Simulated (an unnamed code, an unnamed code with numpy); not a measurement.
## O: pressure against V/V0, fitted and tested on a withheld row

System: O, 4 O in the cell, space group P2/c. Cell as run: a = 3.988, b = 3.913, c = 2.944 Å, angles 90.0, 111.5, 90.0°, 4 atoms. From the study “O: band edges against volume”.

Method: DFT LDA, scalar-relativistic, plane waves, PAW (unnamed code). Settings shared by all rows: cutoff 420 eV, 8×8×10 k-mesh. Semilocal functionals usually give gaps that are too small, and light masses that are too light along with them.

Results; the value marked ? is withheld:

```
V/V0  pressure (GPa)
0.85            5.60
 0.9            2.83
0.94            1.36
0.97            0.57
1.03           -0.42
1.06               ?
```

**Question.** Fit the rows given and predict the pressure at V/V0 = 1.06.

**Law.** The bulk modulus is B = −dP/d ln V, and it changes with volume, so the pressure is fitted as a parabola in u = ln(V/0.97). In symbols, P = c0 + c1 u + c2 u², with pressure in GPa.

**Fit.** Least squares on 5 rows gives c0 = 0.52599, c1 = -22.5871 and c2 = 118.724.

```
V/V0          u  computed     fit  computed − fit
0.85   -0.13206      5.60   5.579           0.021
 0.9  -0.074901      2.83   2.884          -0.054
0.94  -0.031416      1.36   1.353           0.007
0.97          0      0.57   0.526           0.044
1.03   0.060018     -0.42  -0.402          -0.018
```

At V = 0.97, where u = 0, the slope gives B = −dP/d ln V = 22.6 GPa. The fit crosses zero pressure at u = 0.0272, V = 0.9967.

**Prediction.** At V/V0 = 1.06, u = 0.088728, so the law predicts -0.543 GPa. The computed value is -0.71 GPa, 0.167 below the prediction. The row lies beyond the fitted rows, so this is an extrapolation. The miss is 5 times the rms residual of the fit, 0.034.

So the prediction fails: the law follows the fitted rows but not this one.

Measured cost of this study's runs, whether or not they are used above (unnamed code, LDA, O, 4 atoms, cutoff 420 eV), all on 4 threads of Arm Neoverse V1, shared host:

| run | k-mesh | dense mesh | runs | wall time |
| --- | --- | --- | --- | --- |
| SCF | 6×6×6 | – | 1 | 0.83 s |
| cell relaxation | 6×6×6 | – | 1 | 5.8 s |
| cell relaxation | 8×8×10 | – | 8 | 25 to 37 s each |
| SCF, dense-mesh levels and bands, from a saved state | 8×8×10 | 10×10×12 | 5 | 4.4 to 5.6 s each |
| SCF and states at listed k-points, from a saved state | 8×8×10 | – | 18 | 1.8 to 4 s each |
| SCF, dense-mesh levels and bands, from a saved state | 8×8×10 | 14×12×14 | 1 | 6.1 s |

[Launcher and loader lines and one remark on files are left out of these logs.]

[Logs are printed without paths, hosts, clocks, repeated set-up lines and the standing remarks that a program may print on its own settings, such as how far it seeks lower states.]

[Hosts, paths, dates, database ids (printed as entryN), source tags and the programs' standing remarks are cut or masked in the printed files.]
